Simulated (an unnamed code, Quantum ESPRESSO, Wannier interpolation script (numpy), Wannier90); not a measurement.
# Berry curvature and Hall response of Fe4N, part 3 of 3

How large a transverse current does the Berry curvature of Fe4N drive, and how does it follow the filling?

Quantum ESPRESSO and Wannier90; PBE, plane waves, spinors with spin–orbit coupling; Wannier interpolation.

So far. Step 2 (Self-consistent run): The run ends ferromagnetic, in the typed pattern.

### 9. Sums over the zone

Level of this step: Wannier interpolation of PBE plane-wave DFT on spinors with spin-orbit coupling, PseudoDojo norm-conserving fully relativistic potentials; rigid bands, intrinsic parts; majority spin along the axis (Wannier interpolation script (numpy)).

The Berry curvature peaks sharply where spin–orbit coupling splits states near the Fermi energy, so the sum is repeated on finer meshes, and a temperature smooths the occupation step.

A script takes Wannier90's subspace and gauge as they are, with no iterations of its own, and reads the exact spin matrices. Pairs of states closer than 0.02 eV are damped in the spin and orbital sums (the key broadening serves the optics alone). Meshes are rounded to multiples of the Wannier mesh, and the results are averaged over the point group, which imposes its zeros and equalities. The key l_leaves_out drops the listed p shells from the orbital operator. Vectors are given as (σ_yz, σ_zx, σ_xy). The axis is that of the majority spin, which the programs print as a positive magnetization (up less down electrons); the magnetic moment of electrons points against their spin, so papers that count along it give the other sign.

File berry.in:

```
seed = w
model = wannier90
reduce_mesh = true
fermi_energy = 19.10597
temperature = 300
threads = 4
electrons = 37
moments = 1.136 1.135 1.135  1.135 1.135 1.136  1.135 1.136 1.135  1.540 1.540 1.540  0.019 0.019 0.019
meshes = 16 16 16  40 40 40  56 56 56
outer_window = 0.5 71.98
frozen_window = 0.5 22.11
l_leaves_out = 2 5 8 11  # p shells of the metals
broadening = 0.2
plane = -0.5 -0.0 -0.5  1 0 0  0 0 1
plane_points = 61
node_window = 0.2
node_mesh = 10
```

Launch:

```bash
python berry.py berry.in
```

What it wrote:

```text
Wannier interpolation of Berry-phase quantities

 bands 162, functions 80, k-points 64 (4 4 4), neighbours 6
 states in the outer window: 152 to 161; frozen: 48 to 51
 subspace: Omega_I = 41.0922 A^2 [...]; least singular value of the projections 2.39e-01; [...]; share on the trial orbitals 0.9876
 total spread 53.2564 A^2
   n      centre (A)                     spread (A^2)
   1    0.2550    1.4840    1.3879     0.8579
   2    0.2311    1.3029    1.9973     0.8012
   3    0.1599    1.6619    2.4340     0.8313
   4    0.1049    1.7359    1.2147     0.8090
   5   -0.5390    1.7011    1.7236     0.8679
   6   -0.5223    1.6713    1.9116     0.8437
[...]
sums are averaged over 12 operations of the point group (6 with time reversal)
 Fermi level of the model for 37 electrons at 300 K: 19.1194 eV (+13 meV from the typed one)
 model ready after 32 s

 anomalous Hall conductivity at the Fermi level (S/cm)
   mesh            T = 0: yz          zx          xy    |  T: yz          zx          xy       seconds   points summed
   16   16   16       -736.5      -736.5      -736.5  |      -941.2      -941.2      -941.2      22.2      4096
   40   40   40      -1297.1     -1297.1     -1297.1  |     -1062.7     -1062.7     -1062.7      40.1      7424
   56   56   56      -1126.0     -1126.0     -1126.0  |     -1004.1     -1004.1     -1004.1      99.9     18432
 mesh 16 16 16: spin Hall z:xy x:yz y:zx    -102.5    -102.5    -102.5; orbital    2097.1    2097.1    2097.1; Nernst  -4.173  -4.173  -4.173
 mesh 40 40 40: spin Hall z:xy x:yz y:zx     -74.5     -74.5     -74.5; orbital    2102.4    2102.4    2102.4; Nernst  -2.841  -2.841  -2.841
 mesh 56 56 56: spin Hall z:xy x:yz y:zx     -78.6     -78.6     -78.6; orbital    2084.6    2084.6    2084.6; Nernst  -2.957  -2.957  -2.957
 largest part removed by the averaging on the shifted mesh 16 16 16 (noise of model and mesh): ahc 96, shc 70, ohc 182

 at the Fermi level, T = 300 K: states below 37.000, density of states 6.820 /eV a cell
 anomalous Nernst conductivity yz zx xy (A/(m K)):    -2.957    -2.957    -2.957
 plasma energies xx yy zz (eV):    4.113    4.113    4.113
 spin moment of the model (muB):    5.392    5.392    5.392
 orbital moment about the atoms (muB):   0.1658   0.1658   0.1658
 spin Hall conductivity ((hbar/e) S/cm); rows current, columns field
   x         0.0       73.2      -73.2
           -62.9       18.2      -78.6
            62.9       78.6      -18.2
   y       -18.2       62.9       78.6
           -73.2        0.0       73.2
           -78.6      -62.9       18.2
   z        18.2      -78.6      -62.9
            78.6      -18.2       62.9
            73.2      -73.2        0.0
 orbital (atom-centred) Hall conductivity ((hbar/e) S/cm); rows current, columns field
   x         0.0      -19.7       19.7
             7.8        6.4     2084.6
            -7.8    -2084.6       -6.4
   y        -6.4       -7.8    -2084.6
            19.7        0.0      -19.7
          2084.6        7.8        6.4
   z         6.4     2084.6        7.8
         -2084.6       -6.4       -7.8
           -19.7       19.7        0.0
[...]
curvature map on 61 x 61 points: largest |Omega| x y z (A^2)     1468.6      233.4     1475.6

 touching points of neighbouring bands within 0.2 eV: 40 found (36 s; the search isn't exhaustive)
    k (fractional)              lower band  E-EF (eV)  Chern number
   0.0011  -0.0007  -0.0004       38       0.158 line or unresolved
  -0.2067  -0.1491  -0.2079       37       0.048 line or unresolved
   0.2379  -0.1954   0.1833       36       0.061 line or unresolved
   0.0366   0.3106   0.4249       36      -0.119 line or unresolved
  -0.2243   0.2219   0.2234       36       0.067 line or unresolved
   0.2213   0.2199  -0.2205       36       0.067 line or unresolved
  -0.1900  -0.1855   0.2039       37       0.078 line or unresolved
  -0.2334  -0.1361   0.2005       37       0.038 line or unresolved
   0.2102  -0.2807  -0.0941       37       0.002 line or unresolved
   0.1246  -0.1639  -0.1507       38       0.149 line or unresolved
   0.2518  -0.1788  -0.1861       37       0.073 line or unresolved
  -0.1902   0.2877   0.1386       37       0.053 line or unresolved
   0.2219   0.2207   0.2153       36       0.069 line or unresolved
   0.4397   0.0287   0.3067       36      -0.122 line or unresolved
  -0.0338   0.0429  -0.2337       38       0.174 line or unresolved
   0.2052  -0.1515  -0.2137       37       0.053 line or unresolved
   0.2942   0.1378  -0.1908       37       0.054 line or unresolved
   0.3377  -0.1840   0.1054       37       0.070 line or unresolved
   0.4187   0.3043   0.1994       36      -0.098 line or unresolved
  -0.1958   0.1595   0.2720       37       0.058 line or unresolved
   0.3162   0.3161   0.3157       37      -0.004       +1
  -0.4999  -0.1431   0.4699       37      -0.011 line or unresolved
   0.1116   0.3366  -0.1804       37       0.075 line or unresolved
  -0.1723  -0.1360   0.0991       38       0.163 line or unresolved
   0.0008   0.4156   0.2944       36      -0.083 line or unresolved
  -0.1383  -0.3733  -0.1400       37       0.119 line or unresolved
  -0.1453   0.4972   0.4650       37      -0.015 line or unresolved
   0.1722  -0.3678  -0.0890       38       0.099 line or unresolved
  -0.0749  -0.3709   0.1792       38       0.094 line or unresolved
  -0.0904  -0.2636  -0.2663       38       0.023 line or unresolved
  -0.3676  -0.0830   0.1763       38       0.094 line or unresolved
  -0.0827   0.1750  -0.3662       38       0.092 line or unresolved
  -0.2721  -0.0875  -0.2618       38       0.023 line or unresolved
   0.4926   0.4769  -0.1384       37       0.001 line or unresolved
   0.4747   0.4977  -0.1394       37      -0.002 line or unresolved
  -0.1344   0.4839   0.4996       37       0.008 line or unresolved
  -0.2810  -0.2833   0.4061       38       0.030       +1
  -0.1412  -0.1357   0.4140       37       0.164 line or unresolved
  -0.4405   0.2877   0.0007       36      -0.083 line or unresolved
   0.4987  -0.2825  -0.2820       37      -0.084       -1

 done after 263 s
```

Run time: 4.4 min. Hardware: 4 threads of Arm Neoverse V1, shared host; peak memory 1.1 GiB; 13 min of CPU time.

The model follows the run's bands within 1.5 eV of the Fermi energy to 7.1 meV r.m.s. and 92 meV at worst, inside the 50 and 400 meV that were set as limits.

On the meshes from coarse to fine the Hall conductivity along the spin axis at 300 K reads -1630, -1841 and -1739 S/cm. The last step changes it by about 6 %.

T = 300 K, mesh [56, 56, 56]. Anomalous Hall conductivity, yz = zx = xy against shift of the Fermi energy, zero at the neutral filling:

| shift of the Fermi energy (eV) | anomalous Hall conductivity, yz = zx = xy (S/cm) |
| --- | --- |
| -1.50 | -204 |
| -1.35 | -569 |
| -1.20 | -102 |
| -1.05 | 22.4 |
| -0.95 | -175 |
| -0.80 | -188 |
| -0.65 | -316 |
| -0.50 | -52.8 |
| -0.35 | -199 |
| -0.20 | -706 |
| -0.05 | -1180 |
| 0.00 | -1004 |
| 0.05 | -778 |
| 0.20 | -470 |
| 0.35 | -391 |
| 0.50 | -319 |
| 0.65 | -469 |
| 0.80 | -346 |
| 0.95 | -366 |
| 1.05 | -228 |
| 1.20 | -83.7 |
| 1.35 | -546 |
| 1.50 | -7.4 |

Bands and moments of 0 K. The anomalous Nernst conductivity, yz = zx = xy by T:

| T (K) | anomalous Nernst conductivity, yz = zx = xy (A/(m K)) |
| --- | --- |
| 50 | -0.478 |
| 100 | -1.10 |
| 150 | -1.79 |
| 200 | -2.33 |
| 300 | -2.96 |
| 400 | -3.15 |
| 500 | -3.06 |

Sign(Ω) log10(1 + |Ω|/Å²), Ω along x of the filled states over k along [1.0, 0.0, 0.0] and k along [0.0, 0.0, 1.0].

Values, 12 rows by 16 columns, each cell a mean:
```
 0.20 -0.55  0.63  0.14  0.07  0.12  0.21  0.32 -0.39 -0.16 -0.01 -0.02  0.14 -1.28 -0.49 -0.28
 1.27  1.05  0.69  0.18  0.27  0.37  0.36  0.49 -0.45  0.09  0.20 -0.13  0.01 -0.45  1.24  1.29
 0.45  0.25  0.24  0.04  0.18 -0.19  0.03  0.32  0.42  0.47  0.47 -0.03  0.09  0.49  0.34  0.47
 0.15  0.23  0.32  0.20  0.31  0.38  0.22  0.13  0.11  0.14  0.17  0.09  0.03  0.23  0.11  0.13
 0.29  0.48 -0.04 -0.13  0.29  0.14  0.09  0.07  0.06  0.06  0.07  0.07 -0.15 -0.41  0.44  0.30
 0.78  1.36 -0.46  0.22  0.13  0.09  0.07  0.06  0.06  0.06  0.06  0.06  0.14 -0.48  1.46  0.87
 0.87  1.43 -0.50  0.13  0.06  0.05  0.05  0.05  0.05  0.07  0.09  0.14  0.23 -0.39  1.16  0.77
 0.28  0.34 -0.48 -0.23  0.05  0.04  0.04  0.04  0.05  0.08  0.14  0.29 -0.09 -0.02  0.39  0.27
 0.11  0.06  0.17 -0.02  0.04  0.16  0.11  0.09  0.11  0.20  0.36  0.24  0.13  0.27  0.18  0.13
 0.47  0.36  0.51  0.10 -0.03  0.51  0.45  0.32  0.16 -0.01 -0.04  0.20 -0.08  0.23  0.25  0.45
 1.36  1.36 -0.36  0.03 -0.16  0.06 -0.02 -0.48  0.55  0.33  0.33  0.24  0.17  0.08  1.23  1.37
-0.18 -0.31 -1.19  0.15 -0.01 -0.04 -0.23 -0.42  0.20  0.08  0.04  0.03  0.13 -0.36 -0.76 -0.28
```
Columns: k along [1.0, 0.0, 0.0] from -0.5 to 0.5; rows upwards: k along [0.0, 0.0, 1.0] from -0.5 to 0.5.

Touching points found near the Fermi energy:

| k1 | k2 | k3 | lower band of the model | E - EF (eV) | Chern number (0: line or unresolved) |
| --- | --- | --- | --- | --- | --- |
| 0.0011 | -7.00e-4 | -4.00e-4 | 38 | 0.158 | 0 |
| -0.2067 | -0.1491 | -0.2079 | 37 | 0.048 | 0 |
| 0.2379 | -0.1954 | 0.1833 | 36 | 0.061 | 0 |
| 0.0366 | 0.3106 | 0.4249 | 36 | -0.119 | 0 |
| -0.2243 | 0.2219 | 0.2234 | 36 | 0.067 | 0 |
| 0.2213 | 0.2199 | -0.2205 | 36 | 0.067 | 0 |
| -0.19 | -0.1855 | 0.2039 | 37 | 0.078 | 0 |
| -0.2334 | -0.1361 | 0.2005 | 37 | 0.038 | 0 |
| 0.2102 | -0.2807 | -0.0941 | 37 | 0.002 | 0 |
| 0.1246 | -0.1639 | -0.1507 | 38 | 0.149 | 0 |
| 0.2518 | -0.1788 | -0.1861 | 37 | 0.073 | 0 |
| -0.1902 | 0.2877 | 0.1386 | 37 | 0.053 | 0 |
| 0.2219 | 0.2207 | 0.2153 | 36 | 0.069 | 0 |
| 0.4397 | 0.0287 | 0.3067 | 36 | -0.122 | 0 |
| -0.0338 | 0.0429 | -0.2337 | 38 | 0.174 | 0 |
| 0.2052 | -0.1515 | -0.2137 | 37 | 0.053 | 0 |
| 0.2942 | 0.1378 | -0.1908 | 37 | 0.054 | 0 |
| 0.3377 | -0.184 | 0.1054 | 37 | 0.07 | 0 |
| 0.4187 | 0.3043 | 0.1994 | 36 | -0.098 | 0 |
| -0.1958 | 0.1595 | 0.272 | 37 | 0.058 | 0 |
| 0.3162 | 0.3161 | 0.3157 | 37 | -0.004 | 1 |
| -0.4999 | -0.1431 | 0.4699 | 37 | -0.011 | 0 |
| 0.1116 | 0.3366 | -0.1804 | 37 | 0.075 | 0 |
| -0.1723 | -0.136 | 0.0991 | 38 | 0.163 | 0 |
| 8.00e-4 | 0.4156 | 0.2944 | 36 | -0.083 | 0 |
| -0.1383 | -0.3733 | -0.14 | 37 | 0.119 | 0 |
| -0.1453 | 0.4972 | 0.465 | 37 | -0.015 | 0 |
| 0.1722 | -0.3678 | -0.089 | 38 | 0.099 | 0 |
| -0.0749 | -0.3709 | 0.1792 | 38 | 0.094 | 0 |
| -0.0904 | -0.2636 | -0.2663 | 38 | 0.023 | 0 |
| -0.3676 | -0.083 | 0.1763 | 38 | 0.094 | 0 |
| -0.0827 | 0.175 | -0.3662 | 38 | 0.092 | 0 |
| -0.2721 | -0.0875 | -0.2618 | 38 | 0.023 | 0 |
| 0.4926 | 0.4769 | -0.1384 | 37 | 0.001 | 0 |
| 0.4747 | 0.4977 | -0.1394 | 37 | -0.002 | 0 |
| -0.1344 | 0.4839 | 0.4996 | 37 | 0.008 | 0 |
| -0.281 | -0.2833 | 0.4061 | 38 | 0.03 | 1 |
| -0.1412 | -0.1357 | 0.414 | 37 | 0.164 | 0 |
| -0.4405 | 0.2877 | 7.00e-4 | 36 | -0.083 | 0 |
| 0.4987 | -0.2825 | -0.282 | 37 | -0.084 | -1 |

Lorentzian half width 0.2 eV; sound only where both levels lie in the frozen window. Interband conductivity against photon energy:

| photon energy (eV) | Re xx = Re yy = Re zz (S/cm) | Re yz = Re zx = Re xy (S/cm) | Im yz = Im zx = Im xy (S/cm) |
| --- | --- | --- | --- |
| 0.000 | 4337 | -280 | 0 |
| 0.200 | 4067 | -218 | -84 |
| 0.400 | 4210 | -173 | -85 |
| 0.600 | 4174 | -164 | -91 |
| 0.800 | 4369 | -149 | -113 |
| 1.000 | 4852 | -123 | -129 |
| 1.200 | 4953 | -92 | -135 |
| 1.400 | 4624 | -71 | -127 |
| 1.600 | 4486 | -54 | -125 |
| 1.800 | 4412 | -36 | -114 |
| 2.000 | 4393 | -29 | -98 |
| 2.200 | 4624 | -38 | -92 |
| 2.400 | 5153 | -38 | -102 |
| 2.600 | 5615 | -29 | -111 |
| 2.800 | 6019 | -13 | -120 |
| 3.000 | 6309 | 14 | -119 |
| 3.200 | 6235 | 32 | -98 |
| 3.400 | 5984 | 36 | -82 |
| 3.600 | 5677 | 38 | -68 |
| 3.800 | 5395 | 33 | -56 |
| 4.000 | 5301 | 28 | -53 |
| 4.200 | 5204 | 29 | -51 |
| 4.400 | 5035 | 31 | -48 |
| 4.600 | 4837 | 34 | -42 |
| 4.800 | 4744 | 31 | -32 |
| 5.000 | 4843 | 25 | -27 |
| 5.200 | 5132 | 16 | -27 |
| 5.400 | 5094 | 12 | -36 |
| 5.600 | 4979 | 18 | -45 |
| 5.800 | 5035 | 31 | -44 |
| 6.000 | 5044 | 41 | -36 |

### 10. Spin Hall conductivity by postw90

postw90 gives one component by its own formula, as a check of size and sign.

File w.win:

```
(the same file with)
berry = true
berry_task = shc
shc_method = qiao
berry_kmesh = 12 12 12
shc_alpha = 1
shc_beta = 2
shc_gamma = 3
kubo_adpt_smr = false
kubo_smr_fixed_en_width = 0.05
fermi_energy_min = 18.1060
fermi_energy_max = 20.1060
fermi_energy_step = 0.1
```

Launch:

```bash
OMP_NUM_THREADS=1 mpirun -n 4 postw90.x w > shc.out
```

What it wrote:

```text
[excerpt: banners, tables of k-points and intermediate centres left out]
                                    SYSTEM
                                    ------
                              Lattice Vectors (Ang)
                    a_1     3.673673   0.000000   0.000000
                    a_2     0.000000   3.673673   0.000000
                    a_3     0.000000   0.000000   3.673673
                   Unit Cell Volume:      49.57943  (Ang^3)
                        Reciprocal-Space Vectors (Ang^-1)
                    b_1     1.710328   0.000000   0.000000
                    b_2     0.000000   1.710328   0.000000
                    b_3     0.000000   0.000000   1.710328
 *----------------------------------------------------------------------------*
 |   Site       Fractional Coordinate          Cartesian Coordinate (Ang)     |
 +----------------------------------------------------------------------------+
 | fe   1   0.00000   0.50000   0.50000   |    0.00000   1.83684   1.83684    |
 | fe   2   0.50000   0.50000   0.00000   |    1.83684   1.83684   0.00000    |
 | fe   3   0.50000   0.00000   0.50000   |    1.83684   0.00000   1.83684    |
 | fe   4   0.00000   0.00000   0.00000   |    0.00000   0.00000   0.00000    |
 | n    1   0.50000   0.50000   0.50000   |    1.83684   1.83684   1.83684    |
 *----------------------------------------------------------------------------*
 *-------------------------------- POSTW90 -----------------------------------*
 |  Number of Wannier Functions               :                80             |
 |  Number of electrons per state             :                 1             |
 |  Scissor shift applied to conduction bands :             0.000             |
 |  Number of valence bands                   :       not defined             |
[... cut ...]
 +----------------------------------------------------------------------------+
 | Completeness relation is fully satisfied [Eq. (B1), PRB 56, 12847 (1997)]  |
 +----------------------------------------------------------------------------+
 |                  b_k Vectors (Ang^-1) and Weights (Ang^2)                  |
 |                  ----------------------------------------                  |
 |            No.         b_k(x)      b_k(y)      b_k(z)        w_b           |
 |            ---        --------------------------------     --------        |
 +----------------------------------------------------------------------------+
 |                           b_k Directions (Ang^-1)                          |
 |                           -----------------------                          |
 |            No.           x           y           z                         |
 |            ---        --------------------------------                     |
 +----------------------------------------------------------------------------+
 Reading restart information from file w.chk :
 written on   at 23:35:30 ... done
 Reading overlaps from w.mmn in get_AA_R
 Reading spin matrices from w.spn in get_SS_R : Created
 Reading spin matrices from w.spn in get_SHC_R : Created
 Reading overlaps from w.mmn in get_SHC_R
 Properties calculated in module  b e r r y
   * Spin Hall Conductivity
     Qiao's SHC (Phys.Rev.B 98.214402)
     Fermi energy scan
 Calculation started
   k-points       wall      diff
 Interpolation grid: 12 12 12
 Using fixed smearing
       fixed smearing width    0.050 eV
 Output data files related to Spin Hall conductivity:
   * w-shc-fermiscan.dat
 All done: postw90 exiting
[key lines of the parts left out:]
|  Fermi energy     :      21 steps from   18.106 to   20.106 eV             |
```

The component asked for, z:xy, has its spin off the axis of the moments.

T = 0 K, mesh [12, 12, 12]. Spin Hall conductivity, z:xy against shift of the Fermi energy, zero at the Fermi energy typed for the model:

| shift of the Fermi energy (eV) | spin Hall conductivity, z:xy ((hbar/e) S/cm) |
| --- | --- |
| -1.000 | -31.9 |
| -0.900 | 461 |
| -0.800 | 129 |
| -0.700 | -142 |
| -0.600 | -88.2 |
| -0.500 | -58.5 |
| -0.400 | -53.8 |
| -0.300 | -172 |
| -0.200 | -113 |
| -0.100 | -94 |
| 0.000 | 72.8 |
| 0.100 | -7.9 |
| 0.200 | -68.8 |
| 0.300 | -49 |
| 0.400 | -202 |
| 0.500 | -105 |
| 0.600 | 502 |
| 0.700 | -22 |
| 0.800 | -39.6 |
| 0.900 | -139 |
| 1.000 | 593 |

The scan is centred on the Fermi energy typed for the model. At zero temperature and on this coarse mesh it is a rough check: at zero shift it gives 72.8, and the dense sum at 300 K gave -78.6 for this component. The two also damp close pairs of states differently (0.05 and 0.02 eV), which matters where spin–orbit splittings are that small.

### 11. A check by hand

The volume an atom is 9.92 Å³, and its cube root, d = 2.15 Å, serves as a length scale. One conductance quantum over that length gives (e²/h)/d = 3.874×10⁻⁵ S / 2.15×10⁻⁸ cm = 1802 S/cm. The computed -1739 S/cm is -0.97 of that. For a sample with a resistivity of 50 μΩ cm (σ = 2×10⁴ S/cm, a value assumed for the example) the Hall angle would be -1739/20000 = -8.7 %.

### 12. Outcome

```
state                                               : ferromagnetic
anomalous Hall conductivity at 300 K (yz, zx, xy)   : -1004, -1004, -1004 S/cm
anomalous Nernst conductivity at 300 K (yz, zx, xy) : -2.96, -2.96, -2.96 A/(m K)
Wannier functions                                   : 80, miss along the path 7.1 meV r.m.s. near the Fermi energy
```

At 300 K the intrinsic Hall conductivity along the spin axis is -1739 S/cm. A shift of the Fermi energy by ±0.1 eV moves the largest component between -1180 and -603 S/cm, so doping, disorder or another functional can change it much. The Nernst value follows the slope of the Hall curve: the Mott formula on that slope gives -5.1 A/(m K) against -5.1 from the full integral. The curvature is concentrated in small spots (up to 1469 Å² on the map), which is why the sums need dense meshes. The search found 3 touching points with a Chern number within 0.2 eV of the Fermi energy; their charges sum to +1, so the list is not whole. No headline spin Hall value is taken, since the listed components don't have their spin along these moments. Only the intrinsic part is computed; wherever there are carriers, scattering adds side-jump and skew parts of either sign. The typed magnetic state was kept; it was not shown to be the lowest, and a real sample may order otherwise. The cell comes from a database of computed structures and need not be a phase that has been made.

[Logs and program files are shortened in this print: banners, set-up blocks, solver, clock and traceback lines can be left out without a mark of their own.]

[Logs are printed without paths, hosts, clocks, repeated set-up lines and the standing remarks that a program may print on its own settings, such as how far it seeks lower states.]

[Hosts, paths, dates, database ids (printed as entryN), source tags and the programs' standing remarks are cut or masked in the printed files.]

[Where a cell is said to come from a database of computed structures, the database is the Materials Project.]

[Lattice constants of own cells that a recipe calls measured were typed without a cited source.]

[This study's Quantum ESPRESSO runs used version 7.5.]
